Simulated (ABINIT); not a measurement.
# SnS2 (Berndtite-2T): G0W0 with ABINIT, start to end, part 2 of 3

Wanted: ground state, empty states, screening and self-energy for SnS2 (Berndtite-2T).

ABINIT 10.8.3; LDA and many-body steps on it, plane waves. Known limits of the many-body steps: not at the basis limit; no spin-orbit coupling; coarse k mesh.

So far. Step 2 (Ground state): The gap is indirect, with the least direct gap 0.44 eV higher.

The database entry behind the starting cell differs from later determinations by our own check (c about 0.5 % short), so it need not match the best structure at ambient conditions.

## 3. Bands along the symmetry lines

Level of this step: DFT, LDA, plane waves, norm-conserving pseudopotentials (ABINIT).

The cheap functional maps the bands first; the places of the edges decide which points the dearer methods must see.

run.abi reads:

```
acell 3*1.0 Angstrom
rprim 
  3.639000000016 -0.000000000004 0.000000000000
  -1.819500000005 3.151466444388 0.000000000000
  0.000000000000 0.000000000000 5.868000000000
ntypat 2
znucl 50 16
natom 3
typat 1 2 2
xred 
  0.000000000000 0.000000000000 0.000000000000
  0.333333333333 0.666666666667 0.250000000000
  0.666666666667 0.333333333333 0.750000000000
pp_dirpath "pseudos"
pseudos "Sn.upf, S.upf"
ecut 38
iscf -2
irdden 1
kptopt 0
nkpt 75
kpt 
  0.00000000 0.00000000 0.00000000
  0.06250000 0.00000000 0.00000000
  0.12500000 0.00000000 0.00000000
  0.18750000 0.00000000 0.00000000
  0.25000000 0.00000000 0.00000000
  0.31250000 0.00000000 0.00000000
  0.37500000 0.00000000 0.00000000
  0.43750000 0.00000000 0.00000000
  0.50000000 0.00000000 0.00000000
  0.47916667 0.04166667 0.00000000
  0.45833333 0.08333333 0.00000000
  0.43750000 0.12500000 0.00000000
  0.41666666 0.16666666 0.00000000
  0.39583333 0.20833333 0.00000000
  0.37500000 0.25000000 0.00000000
  0.35416666 0.29166666 0.00000000
  0.33333333 0.33333333 0.00000000
  0.29166666 0.29166666 0.00000000
  0.25000000 0.25000000 0.00000000
  0.20833333 0.20833333 0.00000000
  0.16666666 0.16666666 0.00000000
  0.12500000 0.12500000 0.00000000
  0.08333333 0.08333333 0.00000000
  0.04166667 0.04166667 0.00000000
  0.00000000 0.00000000 0.00000000
  0.00000000 0.00000000 0.06250000
  0.00000000 0.00000000 0.12500000
  0.00000000 0.00000000 0.18750000
  0.00000000 0.00000000 0.25000000
  0.00000000 0.00000000 0.31250000
  0.00000000 0.00000000 0.37500000
  0.00000000 0.00000000 0.43750000
  0.00000000 0.00000000 0.50000000
  0.06250000 0.00000000 0.50000000
  0.12500000 0.00000000 0.50000000
  0.18750000 0.00000000 0.50000000
  0.25000000 0.00000000 0.50000000
  0.31250000 0.00000000 0.50000000
  0.37500000 0.00000000 0.50000000
  0.43750000 0.00000000 0.50000000
  0.50000000 0.00000000 0.50000000
  0.47916667 0.04166667 0.50000000
  0.45833333 0.08333333 0.50000000
  0.43750000 0.12500000 0.50000000
  0.41666666 0.16666666 0.50000000
  0.39583333 0.20833333 0.50000000
  0.37500000 0.25000000 0.50000000
  0.35416666 0.29166666 0.50000000
  0.33333333 0.33333333 0.50000000
  0.29166666 0.29166666 0.50000000
  0.25000000 0.25000000 0.50000000
  0.20833333 0.20833333 0.50000000
  0.16666666 0.16666666 0.50000000
  0.12500000 0.12500000 0.50000000
  0.08333333 0.08333333 0.50000000
  0.04166667 0.04166667 0.50000000
  0.00000000 0.00000000 0.50000000
  0.50000000 0.00000000 0.50000000
  0.50000000 0.00000000 0.43750000
  0.50000000 0.00000000 0.37500000
  0.50000000 0.00000000 0.31250000
  0.50000000 0.00000000 0.25000000
  0.50000000 0.00000000 0.18750000
  0.50000000 0.00000000 0.12500000
  0.50000000 0.00000000 0.06250000
  0.50000000 0.00000000 0.00000000
  0.33333333 0.33333333 0.50000000
  0.33333333 0.33333333 0.43750000
  0.33333333 0.33333333 0.37500000
  0.33333333 0.33333333 0.31250000
  0.33333333 0.33333333 0.25000000
  0.33333333 0.33333333 0.18750000
  0.33333333 0.33333333 0.12500000
  0.33333333 0.33333333 0.06250000
  0.33333333 0.33333333 0.00000000
istwfk *1
nband 27
nbdbuf 5
tolwfr 1e-07
nstep 50
prtwf 0
prtvol 0
indata_prefix "in"
outdata_prefix "out"
tmpdata_prefix "tmp"
```

Started as:

```sh
$ OMP_NUM_THREADS=1 mpirun -n 8 abinit run.abi > log
```

Numbers of over 12 decimals in the logs are rounded to 6 here.

Output:

```text
.Version 10.8.3 of ABINIT. v10.8.2 released Aug 2026.

 Symmetries : space group P-3 m 1 (#164); Bravais hP (primitive hexag.)
[... echo of the input left out ...]
== DATASET  1 ==================================================================
-   mpi_nproc: 8, omp_nthreads: 1 (-1 if OMP is not activated)

--- !DatasetInfo
iteration_state: {dtset: 1, }
dimensions: {natom: 3, nkpt: 75, mband: 27, nsppol: 1, nspinor: 1, nspden: 1, mpw: 5155, }
cutoff_energies: {ecut:  38.0, pawecutdg:  -1.0, }
electrons: {nelect:   3.40000000E+01, charge:   0.00000000E+00, occopt:   1.00000000E+00, tsmear:   1.00000000E-02, }

 Real(R)+Recip(G) space primitive vectors, cartesian coordinates (Bohr,Bohr^-1):
 R(1)=  6.8767134  0.0000000  0.0000000  G(1)=  0.1454183  0.0839573  0.0000000
 R(2)= -3.4383567  5.9554085  0.0000000  G(2)=  0.0000000  0.1679146  0.0000000
 R(3)=  0.0000000  0.0000000 11.0889129  G(3)=  0.0000000  0.0000000  0.0901802
 Unit cell volume ucvol=  4.5413131E+02 bohr^3
 Angles (23,13,12)=  9.00000000E+01  9.00000000E+01  1.20000000E+02 degrees

 getcut: wavevector=  0.0000  0.0000  0.0000  ngfft=  40  40  64
         ecut(hartree)=     38.000   => boxcut(ratio)=   2.07986

--- Pseudopotential description ------------------------------------------------
- Sn Generated using ONCVPSP code by D. R. Hamann
- 50.00000  22.00000  180309                  znucl, zion, pspdat
12 -1012 2 -1 1608                            pspcod,pspxc,lmax,lloc,mmax
     nproj     2     2     2
  pspatm : epsatm=   27.51067946
         --- l  ekb(1:nproj) -->
             0    9.730369   -0.593632
             1    3.965824   -0.290188
             2   -2.469055   -0.630375
 pspatm: atomic psp has been read  and splines computed

- S Generated using ONCVPSP code by D. R. Hamann
- 16.00000   6.00000  180309                  znucl, zion, pspdat
12 -1012 2 -1 1132                            pspcod,pspxc,lmax,lloc,mmax
     nproj     2     2     2
  pspatm : epsatm=    8.64647033
         --- l  ekb(1:nproj) -->
[...]
pspatm: atomic psp has been read  and splines computed

--------------------------------------------------------------------------------

================================================================================
 prteigrs : about to open file out_EIG
 Non-SCF case, kpt    1 (  0.00000  0.00000  0.00000), residuals and eigenvalues=
  4.48E-08  1.80E-08  2.70E-08  1.45E-08  4.75E-08  4.95E-08  1.49E-08  2.41E-08
  6.52E-08  5.47E-08  9.12E-08  3.23E-08  4.39E-08  6.50E-08  3.55E-08  7.65E-08
  6.83E-08  8.00E-08  4.02E-08  5.57E-08  7.01E-08  7.54E-08  5.21E-08  2.14E-06
[...]
-4.5529E+00 -2.9325E+00 -2.9325E+00 -2.9323E+00 -5.9677E-01 -5.9677E-01
 -5.9483E-01 -5.9384E-01 -5.9384E-01 -3.3940E-01 -2.6043E-01 -4.0637E-02
  1.4707E-01  1.4707E-01  1.5794E-01  1.5794E-01  1.7195E-01  2.3508E-01
[...]
Non-SCF case, kpt    2 (  0.06250  0.00000  0.00000), residuals and eigenvalues=
[...]
Non-SCF case, kpt    3 (  0.12500  0.00000  0.00000), residuals and eigenvalues=
[...]
Non-SCF case, kpt   74 (  0.33333  0.33333  0.06250), residuals and eigenvalues=
[...]
Non-SCF case, kpt   75 (  0.33333  0.33333  0.00000), residuals and eigenvalues=
[...]
3.7806E-02  3.7806E-02  5.0268E-02  1.1749E-01  1.1749E-01  2.3981E-01
  4.2384E-01  4.2384E-01  4.5108E-01  4.5275E-01  4.9310E-01  4.9310E-01
[...]
--- !ResultsGS
iteration_state: {dtset: 1, }
comment   : Summary of ground state results
lattice_vectors:
- [  6.8767134,  -0.0000000,   0.0000000, ]
- [ -3.4383567,   5.9554085,   0.0000000, ]
- [  0.0000000,   0.0000000,  11.0889129, ]
lattice_lengths: [   6.87671,    6.87671,   11.08891, ]
lattice_angles: [ 90.000,  90.000, 120.000, ] # degrees, (23, 13, 12)
lattice_volume:   4.5413131E+02
convergence: {deltae:  0.000E+00, res2:  0.000E+00, residm:  9.941E-08, diffor:  0.000E+00, }
etotal    :  -2.43644798E+02
entropy   :   0.00000000E+00
fermie    :   1.71947072E-01
cartesian_stress_tensor: null
pressure_GPa: null
xred      :
- [  0.0000E+00,   0.0000E+00,   0.0000E+00, Sn]
- [  3.3333E-01,   6.6667E-01,   2.5000E-01,  S]
- [  6.6667E-01,   3.3333E-01,   7.5000E-01,  S]
cartesian_forces: null
force_length_stats: {min: null, max: null, mean: null, }

 Integrated electronic density in atomic spheres:
 ------------------------------------------------
 Atom  Sphere_radius  Integrated_density
[...]
================================================================================

 ----iterations are completed or convergence reached----

 Mean square residual over all n,k,spin=   45.031E-09; max=  99.407E-09
 reduced coordinates (array xred) for    3 atoms
[...]
cartesian coordinates (angstrom) at end:
    1      0.000000     0.000000     0.000000
    2      2e-12     2.100978     1.467000
    3      1.819500     1.050489     4.401000
 length scales=  1.889726125908  1.889726125908  1.889726125908 bohr
              =  1.000000000000  1.000000000000  1.000000000000 angstroms
 prteigrs : about to open file out_EIG
 Eigenvalues (hartree) for nkpt=  75  k points:
 kpt#   1, nband= 27, wtk=  1.00000, kpt=  0.0000  0.0000  0.0000 (reduced coord)
[...]
kpt#   2, nband= 27, wtk=  1.00000, kpt=  0.0625  0.0000  0.0000 (reduced coord)
[...]
kpt#   3, nband= 27, wtk=  1.00000, kpt=  0.1250  0.0000  0.0000 (reduced coord)
[...]
kpt#  74, nband= 27, wtk=  1.00000, kpt=  0.3333  0.3333  0.0625 (reduced coord)
[...]
0.62289    0.62631    0.65047
 kpt#  75, nband= 27, wtk=  1.00000, kpt=  0.3333  0.3333  0.0000 (reduced coord)
[...]
-0.59278   -0.24436   -0.24436   -0.09990    0.03781    0.03781    0.05027    0.11749
   0.11749    0.23981    0.42384    0.42384    0.45108    0.45275    0.49310    0.49310
   0.62333    0.62360    0.64311

== END DATASET(S) ==============================================================
================================================================================

 -outvars: echo values of variables after computation  --------
            nband          27
             nkpt          75
          spgroup         164
 [... the other variables as echoed above ...]

 Calculation completed.
```

It took 18 s on 8 MPI ranks of Arm Neoverse V2, shared host; peak memory 0.66 GiB.

This step gave:

| Property | Result |
| --- | --- |
| gap | 1.228 eV |
| k of the valence top | 0.0417, 0.0417, 0 |
| k of the conduction bottom | 0.5, 0, 0.3125 |
| least direct gap | 1.718 eV |

The gap is 1.228 eV, −0.048 eV from the run before at this level.

The electronic bands at the labelled points (eV, zero at the top of the highest filled band):

```
    point  band 14  band 15  band 16  band 17  band 18  band 19  band 20  band 21
        Γ    -0.69    -0.39    -0.39    -0.01     1.71     3.43     5.26     5.26
  halfway    -2.27    -1.93    -0.21    -0.17     2.45     4.48     6.00     6.13
        M    -2.84    -2.64    -1.12    -0.32     1.55     4.25     5.73     5.95
  halfway    -3.28    -2.79    -1.25    -1.16     1.94     5.63     5.85     6.63
        K    -3.66    -3.32    -1.49    -1.49     1.84     6.84     6.84     7.59
  halfway    -3.40    -1.34    -1.23    -0.17     2.64     5.53     5.57     6.27
        Γ    -0.69    -0.39    -0.39    -0.01     1.71     3.43     5.26     5.26
  halfway    -0.74    -0.74    -0.31    -0.31     2.46     3.48     5.12     5.12
        A    -0.77    -0.77    -0.25    -0.25     2.94     3.51     4.99     4.99
  halfway    -1.79    -1.68    -1.39    -0.43     2.18     4.94     6.13     6.25
        L    -2.47    -1.87    -0.79    -0.69     1.31     4.47     5.31     6.22
  halfway    -3.55    -2.67    -0.60    -0.42     2.21     4.99     5.75     6.10
        H    -4.20    -3.72    -0.37    -0.37     2.93     5.16     5.16     6.88
  halfway    -2.70    -1.82    -0.92    -0.80     2.62     5.15     6.19     6.26
        A    -0.77    -0.77    -0.25    -0.25     2.94     3.51     4.99     4.99
jump to L    -2.47    -1.87    -0.79    -0.69     1.31     4.47     5.31     6.22
  halfway    -2.56    -2.44    -0.77    -0.50     1.27     4.35     6.05     6.35
        M    -2.84    -2.64    -1.12    -0.32     1.55     4.25     5.73     5.95
jump to H    -4.20    -3.72    -0.37    -0.37     2.93     5.16     5.16     6.88
  halfway    -3.97    -3.53    -0.92    -0.92     2.35     5.93     5.93     7.25
        K    -3.66    -3.32    -1.49    -1.49     1.84     6.84     6.84     7.59
```

## 4. Empty states on the mesh, 3×3×2 mesh, 151 bands

The sums over transitions need many empty states on a uniform mesh; this step solves for them.

run.abi reads:

```
acell 3*1.0 Angstrom
rprim 
  3.639000000016 -0.000000000004 0.000000000000
  -1.819500000005 3.151466444388 0.000000000000
  0.000000000000 0.000000000000 5.868000000000
ntypat 2
znucl 50 16
natom 3
typat 1 2 2
xred 
  0.000000000000 0.000000000000 0.000000000000
  0.333333333333 0.666666666667 0.250000000000
  0.666666666667 0.333333333333 0.750000000000
pp_dirpath "pseudos"
pseudos "Sn.upf, S.upf"
ecut 38
ngkpt 3 3 2
nshiftk 1
shiftk 0 0 0
kptopt 1
chksymbreak 0
irdden 1
istwfk *1
nband 151
prtvol 0
optdriver 6
gwr_task "HDIAGO"
paral_kgb 0
occopt 1
indata_prefix "in"
outdata_prefix "out"
tmpdata_prefix "tmp"
```

Output:

```text
[banner, memory and clock lines left out]
.Version 10.8.3 of ABINIT. v10.8.2 released Aug 2026.

 Symmetries : space group P-3 m 1 (#164); Bravais hP (primitive hexag.)
[... echo of the input left out ...]
== DATASET  1 ==================================================================
-   mpi_nproc: 8, omp_nthreads: 1 (-1 if OMP is not activated)

--- !DatasetInfo
iteration_state: {dtset: 1, }
dimensions: {natom: 3, nkpt: 6, mband: 151, nsppol: 1, nspinor: 1, nspden: 1, mpw: 5155, }
cutoff_energies: {ecut:  38.0, pawecutdg:  -1.0, }
electrons: {nelect:   3.40000000E+01, charge:   0.00000000E+00, occopt:   1.00000000E+00, tsmear:   1.00000000E-02, }

.Using double precision arithmetic; gwpc =  8

- Reading GS density from: in_DEN

--- Pseudopotential description ------------------------------------------------
- Sn Generated using ONCVPSP code by D. R. Hamann
- 50.00000  22.00000  180309                  znucl, zion, pspdat
12 -1012 2 -1 1608                            pspcod,pspxc,lmax,lloc,mmax
     nproj     2     2     2
  pspatm : epsatm=   27.51067946
         --- l  ekb(1:nproj) -->
             0    9.730369   -0.593632
             1    3.965824   -0.290188
             2   -2.469055   -0.630375
 pspatm: atomic psp has been read  and splines computed

- S Generated using ONCVPSP code by D. R. Hamann
- 16.00000   6.00000  180309                  znucl, zion, pspdat
12 -1012 2 -1 1132                            pspcod,pspxc,lmax,lloc,mmax
     nproj     2     2     2
  pspatm : epsatm=    8.64647033
         --- l  ekb(1:nproj) -->
             0    6.829465    0.577472
             1    3.264508    0.889325
             2   -2.858321   -0.603195
 pspatm: atomic psp has been read  and splines computed

   1.52332308E+03                                ecore*ucvol(ha*bohr**3)

 Total charge density [el/Bohr^3]
)     Maximum=    3.3195E+00  at reduced coord.    0.9500    0.9000    0.9844
)     Minimum=    1.5040E-03  at reduced coord.    0.0000    0.0000    0.5000
   Integrated=    3.4000E+01

 === KS gaps after direct diagonalization ===
 Direct band gap semiconductor
 Fundamental gap:     1.718 (eV)
   VBM:     4.679 (eV) at k: [ 0.0000E+00,  0.0000E+00,  0.0000E+00]
   CBM:     6.397 (eV) at k: [ 0.0000E+00,  0.0000E+00,  0.0000E+00]
 Direct gap:         1.718 (eV) at k: [ 0.0000E+00,  0.0000E+00,  0.0000E+00]

== END DATASET(S) ==============================================================

 -outvars: echo values of variables after computation  --------
           etotal      0.0000000000E+00
            nband         151
             nkpt           6
          spgroup         164
 [... the other variables as echoed above ...]

 Calculation completed.
```

Run time: 80 s. Hardware: 8 MPI ranks; peak memory 10 GiB; 11 min of CPU time.

This step gave:

- gap: 1.718 eV
- k of the valence top: 0, 0, 0
- k of the conduction bottom: 0, 0, 0
- least direct gap: 1.718 eV
- k points computed: 6
- lowest point of the top converged band, above the valence top: 78.8529 eV

On this mesh the gap is 1.718 eV. The earlier step found 1.276 eV, so this mesh misses an edge.

## 5. Screening, 3×3×2 mesh, 143 bands, screening to 166 eV

The RPA dielectric matrix is built and inverted for each q.

This step: RPA screening on LDA, plane waves, norm-conserving pseudopotentials.

Edit run.abi of step 4 so:

```diff
@@ -21,10 +21,11 @@
 chksymbreak 0
-irdden 1
 istwfk *1
-nband 151
-prtvol 0
-optdriver 6
-gwr_task "HDIAGO"
-paral_kgb 0
 occopt 1
+irdwfk 1
+optdriver 3
+nband 143
+ecuteps 6.1
+inclvkb 2
+awtr 1
+symchi 1
 indata_prefix "in"
```

Output:

```text
.Version 10.8.3 of ABINIT. v10.8.2 released Aug 2026.

 Symmetries : space group P-3 m 1 (#164); Bravais hP (primitive hexag.)
[... echo of the input left out ...]
== DATASET  1 ==================================================================
-   mpi_nproc: 8, omp_nthreads: 1 (-1 if OMP is not activated)

--- !DatasetInfo
iteration_state: {dtset: 1, }
dimensions: {natom: 3, nkpt: 6, mband: 143, nsppol: 1, nspinor: 1, nspden: 1, mpw: 5155, }
cutoff_energies: {ecut:  38.0, pawecutdg:  -1.0, }
electrons: {nelect:   3.40000000E+01, charge:   0.00000000E+00, occopt:   1.00000000E+00, tsmear:   1.00000000E-02, }

 SCREENING: Calculation of the susceptibility and dielectric matrices

 Based on a program developped by R.W. Godby, V. Olevano, G. Onida, and L. Reining.
 Incorporated in ABINIT by V. Olevano, G.-M. Rignanese, and M. Torrent.
.Using double precision arithmetic ; gwpc =  8

[... cell and pseudopotentials left out ...]
--------------------------------------------------------------------------------

 ==== K-mesh for the wavefunctions ====
 Number of points in the irreducible wedge :     6
[... list of points left out ...]
 Together with 12 symmetry operations and time-reversal symmetry
 yields    18 points in the full Brillouin Zone.

 ==== Q-mesh for the screening function ====
 Number of points in the irreducible wedge :     6
[... list of points left out ...]
 Together with 12 symmetry operations and time-reversal symmetry
 yields    18 points in the full Brillouin Zone.

 setmesh: FFT mesh size selected  =    24x   24x   45
          total number of points  =        25920

 vcoul_init : cutoff-mode = AUXILIARY_FUNCTION
 q-points for optical limit:   1
     1)      0.000010    0.000020    0.000030

- screening: taking advantage of time-reversal symmetry
- Maximum band index for partially occupied states nbvw = 17
- Remaining bands to be divided among processors   nbcw = 126
- Number of bands treated by each node ~15

 Number of electrons calculated from density =   34.0000; Expected =   34.0000
 average of density, n =  0.074868
 r_s =    1.4719
 omega_plasma =   26.3939 [eV]

 calculating chi0 at frequencies [eV] :
  1    0.000000E+00    0.000000E+00
  2    0.000000E+00    2.639395E+01

--------------------------------------------------------------------------------
  q-point number  1        q = ( 0.000000, 0.000000, 0.000000) [r.l.u.]
--------------------------------------------------------------------------------
[... chi0 elements left out ...]
 For q-point:  0.000010 0.000020 0.000030
  dielectric constant =  12.7623
  dielectric constant without local fields =  14.7431

  Average fulfillment of the sum rule on Im[epsilon] for q-point    1 :     67.71  [%]
[... wings left out ...]
  q-point number  2        q = ( 0.333333, 0.000000, 0.000000) [r.l.u.]
--------------------------------------------------------------------------------
[... chi0 elements left out ...]
  Average fulfillment of the sum rule on Im[epsilon] for q-point    2 :     72.17  [%]

 [... 4 further q-points ...]
```

Wall time 15 s (8 MPI ranks); peak memory 1.4 GiB; 2 min of CPU time.

Numbers from this step:

| Quantity | Value |
| --- | --- |
| ε∞ with local fields, on this mesh, along the program's q direction | 12.76 |
| the same without local fields | 14.74 |
| plasma frequency | 26.39 eV |
| plane waves in the screening matrix | 313 |

Local fields lower ε∞ by 13 %. On a Γ-centred mesh this coarse the value itself is usually too large, while a short band sum pulls it down.

(Part 2 of 3 ends here.)

[Paths, hosts, dates, memory and timing lines, banners, echoed tables and standing remarks are left out of the program output.]

[Logs are printed without paths, hosts, clocks, repeated set-up lines and the standing remarks that a program may print on its own settings, such as how far it seeks lower states.]

[Runs of the session that timed out or met a known fault of the program may be left out.]

[Hosts, paths, dates, database ids (printed as entryN), source tags and the programs' standing remarks are cut or masked in the printed files.]

[G0W0 gaps are taken among the corrected bands and points alone; a level outside them can change the order at an edge.]

[Where the unnamed code stands beside ABINIT at settings called matched, ABINIT's density can come from a denser mesh and the files from another edition; pairs whose starting gaps differed by over 0.03 eV were left out, so agreement reads better than it is.]
